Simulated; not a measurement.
# ZnO (zincite) under biaxial strain, [001] free, part 2 of 3

How do the gap, the valleys and the masses of ZnO (zincite) change in a film strained to its substrate, grown along [001]? The cell was relaxed beforehand at this level; its volume lies 0.8 % under that of the starting entry.

DFT r2SCAN, scalar-relativistic, plane waves, PAW; PAW set soft_1.

So far, gap on the ground-state mesh (eV): step 2 (tight relaxation) 1.23; step 4 (band edges, strain +0 %) 1.23; step 6 (band edges, strain -0.5 %) 1.23; step 8 (band edges, strain +0.5 %) 1.24.

### 9. Cell, strain -1 %

The cell differs from the one that the last finished run ended in (a 3.251 → 3.203 Å, b 3.251 → 3.203 Å, c 5.184 → 5.263 Å).

Input file input.yaml:

```yaml
crystal:
  lattice:
    - [3.2028571708, 0.0, 0.0]
    - [-1.6014285854, 2.7737556746, 0.0]
    - [0.0, 0.0, 5.2634997596]
  atoms:
    - { symbol: Zn, position: [0.3333333333, 0.6666666667, 0.4996591124] }
    - { symbol: Zn, position: [0.6666666667, 0.3333333333, -0.0003408876] }
    - { symbol: O, position: [0.6666666667, 0.3333333333, 0.3793508876] }
    - { symbol: O, position: [0.3333333333, 0.6666666667, 0.8793508876] }
kpoints:
  mp_grid: { grid: [9, 9, 4] }
hamiltonian:
  xc: r2scan
  pseudopotentials: { kind: paw, paw: { folder: soft_1 } }
scf:
  occupations: { method: gaussian, width: 0.02 }
output:
  forces: true
  stress: true
  eigenvalues: true
basis:
  ecutwfc: 600.0
relax:
  adjacent_minimum: "off"
  f_tol: 0.001
  max_steps: 60
```

Launch:

```sh
$ dft run input.yaml --threads 4 --pin off --max-ram 9216MiB --backend cpu --events-out ev --progress --plain --runs-dir out
```

Numbers of over 12 decimals in the logs are rounded to 6 here.

What it wrote:

```text
[...]
Crystal: 4 atoms, lattice volume = 46.761 Å³
Basis set: ecut = 600 eV, 1545 PW (Γ), exchange–correlation on 108×108×180 points (64 copies of the dense FFT grid, shifted against one another)
Bands: 22, of which v1, the nominal top of the filled ones, is band 18 counted from 1 (17 counted from 0)
Symmetry: 12 space group operations
[...]
--- Relaxed structure (6 steps of the walk, 6 accepted, 0 SCFs on fresh bases) ---
  F+E_penalty+E_count = -7789.86798823 eV   max|allowed force component| = 2.034e-4 eV/Å
  atoms:
    - { symbol: Zn, position: [0.333333, 0.666667, 0.502280] }
    - { symbol: Zn, position: [0.666667, 0.333333, 0.0022798] }
    - { symbol: O, position: [0.666667, 0.333333, 0.376730] }
    - { symbol: O, position: [0.333333, 0.666667, 0.876730] }
[key lines of the parts left out:]
SCF converged after 2 iterations
Free energy (F): -7789.867988 eV
Fermi energy:    7.692095 eV
P = ⅓ Tr σ = 1.5002 GPa (15.002 kbar)
```

The job ended after 87 s (4 threads of Intel Xeon at 2.50GHz (Skylake/Cascade Lake), shared host; peak memory 0.51 GiB).

Relaxation path:

```csv
step,energy less that of the first step (eV),largest force component (eV/Å)
1,0.0000,0.1773
2,-0.0017,0.1476
3,-0.0050,0.0066
4,-0.0050,0.0066
5,-0.0050,0.0002
6,-0.0050,0.0002
```

Forces are held to the 12 operations that the run works with; a distortion that breaks them can't arise in this run.

The atoms that moved most (Å):

```csv
atom,dx,dy,dz,length
Zn2,0.000,0.000,0.014,0.014
O4,0.000,0.000,-0.014,0.014
O3,0.000,0.000,-0.014,0.014
Zn1,0.000,0.000,0.014,0.014
```

The relaxed structure:

```xyz
4
Lattice="3.2029 0.0000 0.0000 -1.6014 2.7738 0.0000 0.0000 0.0000 5.2635" Properties=species:S:1:pos:R:3 pbc="T T T"
Zn    0.0000    1.8492    2.6437
Zn    1.6014    0.9246    0.0120
O     1.6014    0.9246    1.9829
O     0.0000    1.8492    4.6147
```

With a free strain of +1.01 %, built into this cell, the stress on the free axis is gone.

### 10. Band edges, strain -1 %

Input file input.yaml:

```yaml
crystal:
  lattice:
    - [3.2028571708, 0.0, 0.0]
    - [-1.6014285854, 2.7737556746, 0.0]
    - [0.0, 0.0, 5.2634997596]
  atoms:
    - { symbol: Zn, position: [0.3333333333, 0.6666666667, 0.5022798] }
    - { symbol: Zn, position: [0.6666666667, 0.3333333333, 0.0022798] }
    - { symbol: O, position: [0.6666666667, 0.3333333333, 0.3767302] }
    - { symbol: O, position: [0.3333333333, 0.6666666667, 0.8767302] }
kpoints:
  mp_grid: { grid: [9, 9, 4] }
hamiltonian:
  xc: r2scan
  pseudopotentials: { kind: paw, paw: { folder: soft_1 } }
scf:
  occupations: { method: gaussian, width: 0.01 }
  n_extra_bands: 10
output:
  eigenvalues: true
  eigenstates:
    kpoints:
      - [0.0, 0.0, 0.0]
      - [0.004078004, -0.002039002, 0.0]
      - [0.0, 0.003531655, 0.0]
      - [0.0, 0.0, 0.006701696]
      - [0.002883585, 0.001055465, 0.0]
      - [0.002883585, -0.00393905, 0.0]
      - [0.002883585, -0.001441792, 0.004738815]
      - [0.002883585, -0.001441792, -0.004738815]
      [... 98 more points cut here ...]
basis:
  ecutwfc: 600.0
checkpoint:
  read: start.run
  write: ck
  compress: false
  write_wavefunctions: false
  write_every: 100000
```

What it wrote:

```text
[...]
Crystal: 4 atoms, lattice volume = 46.761 Å³
Basis set: ecut = 600 eV, 1545 PW (Γ), exchange–correlation on 108×108×180 points (64 copies of the dense FFT grid, shifted against one another)
Bands: 28, of which v1, the nominal top of the filled ones, is band 18 counted from 1 (17 counted from 0)
Symmetry: 12 space group operations
[...]
k-points: 36 of 324 (time reversal used)
[...]
--- Band table (eV; the first three rows and the last of 36) ---
  k-point 0: bands = [... 14 lower, 6.2567, 6.9709, 7.0806, 7.0806, 8.3034, 13.0845, 15.7710, 21.1003, ... 6 higher]
  k-point 1: bands = [... 14 lower, 6.3795, 6.3795, 6.9623, 6.9623, 9.3928, 12.4295, 16.3634, 20.0395, ... 6 higher]
  k-point 2: bands = [... 14 lower, 6.6731, 6.6731, 6.6731, 6.6731, 11.0094, 11.0094, 17.8468, 17.8468, ... 6 higher]
  k-point 35: bands = [... 14 lower, 4.3452, 4.3452, 5.6881, 5.6881, 15.5751, 15.5751, 15.7798, 15.7798, ... 6 higher]
[key lines of the parts left out:]
SCF converged after 3 iterations
Free energy (F): -7789.867988 eV
Fermi energy:    7.692017 eV
```

The job ended after 29 s (4 threads; peak memory 0.5 GiB).

Principal masses from central differences at 0.008 and 0.03 1/Å; none where several bands meet, where no mass tensor could be fitted or where the gap at the point is too small for a parabola. Band extrema:

```csv
band,point,k1,k2,k3,valleys in the zone,degeneracy,E - E_VBM (eV),direct gap there (eV),m1 (m_e),m2 (m_e),m3 (m_e),DOS mass of one valley (m_e),conductivity mass (m_e),non-parabolicity (1/eV)
conduction,Γ,0,0,0,1,1,1.223,1.223,0.184,0.192,0.192,0.189,0.189,-
valence,Γ,0,0,0,1,2,0,1.223,-,-,-,-,-,-
```

The gap is 1.223 eV, -12 meV against the first member of the series.

### 11. Cell, strain +1 %

The cell differs from the one that the last finished run ended in (a 3.203 → 3.268 Å, b 3.203 → 3.268 Å, c 5.263 → 5.157 Å).

Input file input.yaml:

```yaml
crystal:
  lattice:
    - [3.2675613561, 0.0, 0.0]
    - [-1.633780678, 2.8297911428, 0.0]
    - [0.0, 0.0, 5.156771397]
  atoms:
    - { symbol: Zn, position: [0.3333333333, 0.6666666667, 0.4996591124] }
    - { symbol: Zn, position: [0.6666666667, 0.3333333333, -0.0003408876] }
    - { symbol: O, position: [0.6666666667, 0.3333333333, 0.3793508876] }
    - { symbol: O, position: [0.3333333333, 0.6666666667, 0.8793508876] }
kpoints:
  mp_grid: { grid: [9, 9, 4] }
hamiltonian:
  xc: r2scan
  pseudopotentials: { kind: paw, paw: { folder: soft_1 } }
scf:
  occupations: { method: gaussian, width: 0.02 }
output:
  forces: true
  stress: true
  eigenvalues: true
basis:
  ecutwfc: 600.0
relax:
  adjacent_minimum: "off"
  f_tol: 0.001
  max_steps: 60
```

What it wrote:

```text
[...]
Crystal: 4 atoms, lattice volume = 47.682 Å³
Basis set: ecut = 600 eV, 1617 PW (Γ), exchange–correlation on 108×108×180 points (64 copies of the dense FFT grid, shifted against one another)
Bands: 22, of which v1, the nominal top of the filled ones, is band 18 counted from 1 (17 counted from 0)
Symmetry: 12 space group operations
[...]
--- Relaxed structure (5 steps of the walk, 5 accepted, 0 SCFs on fresh bases) ---
  F+E_penalty+E_count = -7789.86811454 eV   max|allowed force component| = 2.652e-4 eV/Å
  atoms:
    - { symbol: Zn, position: [0.333333, 0.666667, 0.496990] }
    - { symbol: Zn, position: [0.666667, 0.333333, -0.00300974] }
    - { symbol: O, position: [0.666667, 0.333333, 0.382020] }
    - { symbol: O, position: [0.333333, 0.666667, 0.882020] }
[key lines of the parts left out:]
SCF converged after 2 iterations
Free energy (F): -7789.868115 eV
Fermi energy:    7.385134 eV
P = ⅓ Tr σ = -1.4555 GPa (-14.555 kbar)
```

Wall time 72 s (4 threads); peak memory 0.5 GiB; 2.1 min of CPU time.

With a free strain of -1.04 %, built into this cell, the stress on the free axis is gone.

### 12. Band edges, strain +1 %

Input file input.yaml:

```yaml
crystal:
  lattice:
    - [3.2675613561, 0.0, 0.0]
    - [-1.633780678, 2.8297911428, 0.0]
    - [0.0, 0.0, 5.156771397]
  atoms:
    - { symbol: Zn, position: [0.3333333333, 0.6666666667, 0.4969902589] }
    - { symbol: Zn, position: [0.6666666667, 0.3333333333, -0.0030097411] }
    - { symbol: O, position: [0.6666666667, 0.3333333333, 0.3820197411] }
    - { symbol: O, position: [0.3333333333, 0.6666666667, 0.8820197411] }
kpoints:
  mp_grid: { grid: [9, 9, 4] }
hamiltonian:
  xc: r2scan
  pseudopotentials: { kind: paw, paw: { folder: soft_1 } }
scf:
  occupations: { method: gaussian, width: 0.01 }
  n_extra_bands: 10
output:
  eigenvalues: true
  eigenstates:
    kpoints:
      - [0.0, 0.0, 0.0]
      - [0.004160388, -0.002080194, 0.0]
      - [0.0, 0.003603002, 0.0]
      - [0.0, 0.0, 0.006565805]
      - [0.002941839, 0.001076788, 0.0]
      - [0.002941839, -0.004018627, 0.0]
      - [0.002941839, -0.001470919, 0.004642725]
      - [0.002941839, -0.001470919, -0.004642725]
      [... 98 more points cut here ...]
basis:
  ecutwfc: 600.0
checkpoint:
  read: start.run
  write: ck
  compress: false
  write_wavefunctions: false
  write_every: 100000
```

What it wrote:

```text
[...]
Crystal: 4 atoms, lattice volume = 47.682 Å³
Basis set: ecut = 600 eV, 1617 PW (Γ), exchange–correlation on 108×108×180 points (64 copies of the dense FFT grid, shifted against one another)
Bands: 28, of which v1, the nominal top of the filled ones, is band 18 counted from 1 (17 counted from 0)
Symmetry: 12 space group operations
[...]
k-points: 36 of 324 (time reversal used)
[...]
--- Band table (eV; the first three rows and the last of 36) ---
  k-point 0: bands = [... 14 lower, 5.9559, 6.6714, 6.7633, 6.7633, 8.0067, 12.5335, 15.7400, 20.2979, ... 6 higher]
  k-point 1: bands = [... 14 lower, 6.0772, 6.0772, 6.6487, 6.6487, 9.1031, 12.0176, 16.2145, 20.1007, ... 6 higher]
  k-point 2: bands = [... 14 lower, 6.3662, 6.3662, 6.3662, 6.3662, 10.7112, 10.7112, 17.6883, 17.6883, ... 6 higher]
  k-point 35: bands = [... 14 lower, 4.0191, 4.0191, 5.5846, 5.5846, 15.3288, 15.3288, 15.5218, 15.5218, ... 6 higher]
[key lines of the parts left out:]
SCF converged after 3 iterations
Free energy (F): -7789.868115 eV
Fermi energy:    7.385058 eV
```

Run time: 25 s. Hardware: 4 threads; peak memory 0.5 GiB; 65 s of CPU time.

Principal masses from central differences at 0.008 and 0.03 1/Å; none where several bands meet, where no mass tensor could be fitted or where the gap at the point is too small for a parabola. Band extrema:

```csv
band,point,k1,k2,k3,valleys in the zone,degeneracy,E - E_VBM (eV),direct gap there (eV),m1 (m_e),m2 (m_e),m3 (m_e),DOS mass of one valley (m_e),conductivity mass (m_e),non-parabolicity (1/eV)
conduction,Γ,0,0,0,1,1,1.243,1.243,0.187,0.187,0.192,0.189,0.189,-
valence,Γ,0,0,0,1,2,0,1.243,-,-,-,-,-,-
```

The gap is 1.243 eV, +9 meV against the first member of the series.

### 13. Cell, strain -1.5 %

The cell differs from the one that the last finished run ended in (a 3.268 → 3.187 Å, b 3.268 → 3.187 Å, c 5.157 → 5.289 Å).

Input file input.yaml:

```yaml
crystal:
  lattice:
    - [3.1866811245, 0.0, 0.0]
    - [-1.5933405622, 2.7597468076, 0.0]
    - [0.0, 0.0, 5.2890708533]
  atoms:
    - { symbol: Zn, position: [0.3333333333, 0.6666666667, 0.4996591124] }
    - { symbol: Zn, position: [0.6666666667, 0.3333333333, -0.0003408876] }
    - { symbol: O, position: [0.6666666667, 0.3333333333, 0.3793508876] }
    - { symbol: O, position: [0.3333333333, 0.6666666667, 0.8793508876] }
kpoints:
  mp_grid: { grid: [9, 9, 4] }
hamiltonian:
  xc: r2scan
  pseudopotentials: { kind: paw, paw: { folder: soft_1 } }
scf:
  occupations: { method: gaussian, width: 0.02 }
output:
  forces: true
  stress: true
  eigenvalues: true
basis:
  ecutwfc: 600.0
relax:
  adjacent_minimum: "off"
  f_tol: 0.001
  max_steps: 60
```

What it wrote:

```text
[...]
Crystal: 4 atoms, lattice volume = 46.514 Å³
Basis set: ecut = 600 eV, 1533 PW (Γ), exchange–correlation on 108×108×180 points (64 copies of the dense FFT grid, shifted against one another)
Bands: 22, of which v1, the nominal top of the filled ones, is band 18 counted from 1 (17 counted from 0)
Symmetry: 12 space group operations
[...]
--- Relaxed structure (5 steps of the walk, 5 accepted, 0 SCFs on fresh bases) ---
  F+E_penalty+E_count = -7789.85966241 eV   max|allowed force component| = 3.603e-6 eV/Å
  atoms:
    - { symbol: Zn, position: [0.333333, 0.666667, 0.503561] }
    - { symbol: Zn, position: [0.666667, 0.333333, 0.00356089] }
    - { symbol: O, position: [0.666667, 0.333333, 0.375449] }
    - { symbol: O, position: [0.333333, 0.666667, 0.875449] }
[key lines of the parts left out:]
SCF converged after 2 iterations
Free energy (F): -7789.859662 eV
Fermi energy:    7.773210 eV
P = ⅓ Tr σ = 2.2751 GPa (22.751 kbar)
```

Run time: 58 s. Hardware: 4 threads; peak memory 0.5 GiB.

With a free strain of +1.50 %, built into this cell, the stress on the free axis is gone.

### 14. Band edges, strain -1.5 %

Input file input.yaml:

```yaml
crystal:
  lattice:
    - [3.1866811245, 0.0, 0.0]
    - [-1.5933405622, 2.7597468076, 0.0]
    - [0.0, 0.0, 5.2890708533]
  atoms:
    - { symbol: Zn, position: [0.3333333333, 0.6666666667, 0.5035608921] }
    - { symbol: Zn, position: [0.6666666667, 0.3333333333, 0.0035608921] }
    - { symbol: O, position: [0.6666666667, 0.3333333333, 0.3754491079] }
    - { symbol: O, position: [0.3333333333, 0.6666666667, 0.8754491079] }
kpoints:
  mp_grid: { grid: [9, 9, 4] }
hamiltonian:
  xc: r2scan
  pseudopotentials: { kind: paw, paw: { folder: soft_1 } }
scf:
  occupations: { method: gaussian, width: 0.01 }
  n_extra_bands: 10
output:
  eigenvalues: true
  eigenstates:
    kpoints:
      - [0.0, 0.0, 0.0]
      - [0.004057408, -0.002028704, 0.0]
      - [0.0, 0.003513819, 0.0]
      - [0.0, 0.0, 0.006734254]
      - [0.002869021, 0.001050135, 0.0]
      - [0.002869021, -0.003919156, 0.0]
      - [0.002869021, -0.001434511, 0.004761837]
      - [0.002869021, -0.001434511, -0.004761837]
      [... 98 more points cut here ...]
basis:
  ecutwfc: 600.0
checkpoint:
  read: start.run
  write: ck
  compress: false
  write_wavefunctions: false
  write_every: 100000
```

What it wrote:

```text
[...]
Crystal: 4 atoms, lattice volume = 46.514 Å³
Basis set: ecut = 600 eV, 1533 PW (Γ), exchange–correlation on 108×108×180 points (64 copies of the dense FFT grid, shifted against one another)
Bands: 28, of which v1, the nominal top of the filled ones, is band 18 counted from 1 (17 counted from 0)
Symmetry: 12 space group operations
[...]
k-points: 36 of 324 (time reversal used)
[...]
--- Band table (eV; the first three rows and the last of 36) ---
  k-point 0: bands = [... 14 lower, 6.3363, 7.0457, 7.1653, 7.1653, 8.3810, 13.2324, 15.7887, 21.3132, ... 6 higher]
  k-point 1: bands = [... 14 lower, 6.4597, 6.4597, 7.0459, 7.0459, 9.4711, 12.5401, 16.4136, 20.0410, ... 6 higher]
  k-point 2: bands = [... 14 lower, 6.7549, 6.7549, 6.7549, 6.7549, 11.0923, 11.0923, 17.9002, 17.9002, ... 6 higher]
  k-point 35: bands = [... 14 lower, 4.4335, 4.4335, 5.7241, 5.7241, 15.6386, 15.6386, 15.8498, 15.8498, ... 6 higher]
[key lines of the parts left out:]
SCF converged after 3 iterations
Free energy (F): -7789.859662 eV
Fermi energy:    7.773135 eV
```

The job ended after 22 s (4 threads; peak memory 0.5 GiB; 67 s of CPU time).

Principal masses from central differences at 0.008 and 0.03 1/Å; none where several bands meet, where no mass tensor could be fitted or where the gap at the point is too small for a parabola. Band extrema:

```csv
band,point,k1,k2,k3,valleys in the zone,degeneracy,E - E_VBM (eV),direct gap there (eV),m1 (m_e),m2 (m_e),m3 (m_e),DOS mass of one valley (m_e),conductivity mass (m_e),non-parabolicity (1/eV)
conduction,Γ,0,0,0,1,1,1.216,1.216,0.181,0.194,0.194,0.189,0.189,-
valence,Γ,0,0,0,1,2,0,1.216,-,-,-,-,-,-
```

The gap is 1.216 eV, -19 meV against the first member of the series.

### 15. Cell, strain +1.5 %

The cell differs from the one that the last finished run ended in (a 3.187 → 3.284 Å, b 3.187 → 3.284 Å, c 5.289 → 5.130 Å).

Input file input.yaml:

```yaml
crystal:
  lattice:
    - [3.2837374024, 0.0, 0.0]
    - [-1.6418687012, 2.8438000098, 0.0]
    - [0.0, 0.0, 5.1295544303]
  atoms:
    - { symbol: Zn, position: [0.3333333333, 0.6666666667, 0.4996591124] }
    - { symbol: Zn, position: [0.6666666667, 0.3333333333, -0.0003408876] }
    - { symbol: O, position: [0.6666666667, 0.3333333333, 0.3793508876] }
    - { symbol: O, position: [0.3333333333, 0.6666666667, 0.8793508876] }
kpoints:
  mp_grid: { grid: [9, 9, 4] }
hamiltonian:
  xc: r2scan
  pseudopotentials: { kind: paw, paw: { folder: soft_1 } }
scf:
  occupations: { method: gaussian, width: 0.02 }
output:
  forces: true
  stress: true
  eigenvalues: true
basis:
  ecutwfc: 600.0
relax:
  adjacent_minimum: "off"
  f_tol: 0.001
  max_steps: 60
```

What it wrote:

```text
[...]
Crystal: 4 atoms, lattice volume = 47.901 Å³
Basis set: ecut = 600 eV, 1641 PW (Γ), exchange–correlation on 108×108×180 points (64 copies of the dense FFT grid, shifted against one another)
Bands: 22, of which v1, the nominal top of the filled ones, is band 18 counted from 1 (17 counted from 0)
Symmetry: 12 space group operations
[...]
--- Relaxed structure (5 steps of the walk, 5 accepted, 0 SCFs on fresh bases) ---
  F+E_penalty+E_count = -7789.86013257 eV   max|allowed force component| = 9.921e-4 eV/Å
  atoms:
    - { symbol: Zn, position: [0.333333, 0.666667, 0.495668] }
    - { symbol: Zn, position: [0.666667, 0.333333, -0.00433231] }
    - { symbol: O, position: [0.666667, 0.333333, 0.383342] }
    - { symbol: O, position: [0.333333, 0.666667, 0.883342] }
[key lines of the parts left out:]
SCF converged after 2 iterations
Free energy (F): -7789.860133 eV
Fermi energy:    7.311013 eV
P = ⅓ Tr σ = -2.1712 GPa (-21.712 kbar)
```

It took 56 s on 4 threads; peak memory 0.5 GiB; 2.1 min of CPU time.

With a free strain of -1.56 %, built into this cell, the stress on the free axis is gone.

(Part 2 of 3 ends here.)

[Launcher and loader lines and one remark on files are left out of these logs.]

[Logs are printed without paths, hosts, clocks, repeated set-up lines and the standing remarks that a program may print on its own settings, such as how far it seeks lower states.]

[Hosts, paths, dates, database ids (printed as entryN), source tags and the programs' standing remarks are cut or masked in the printed files.]
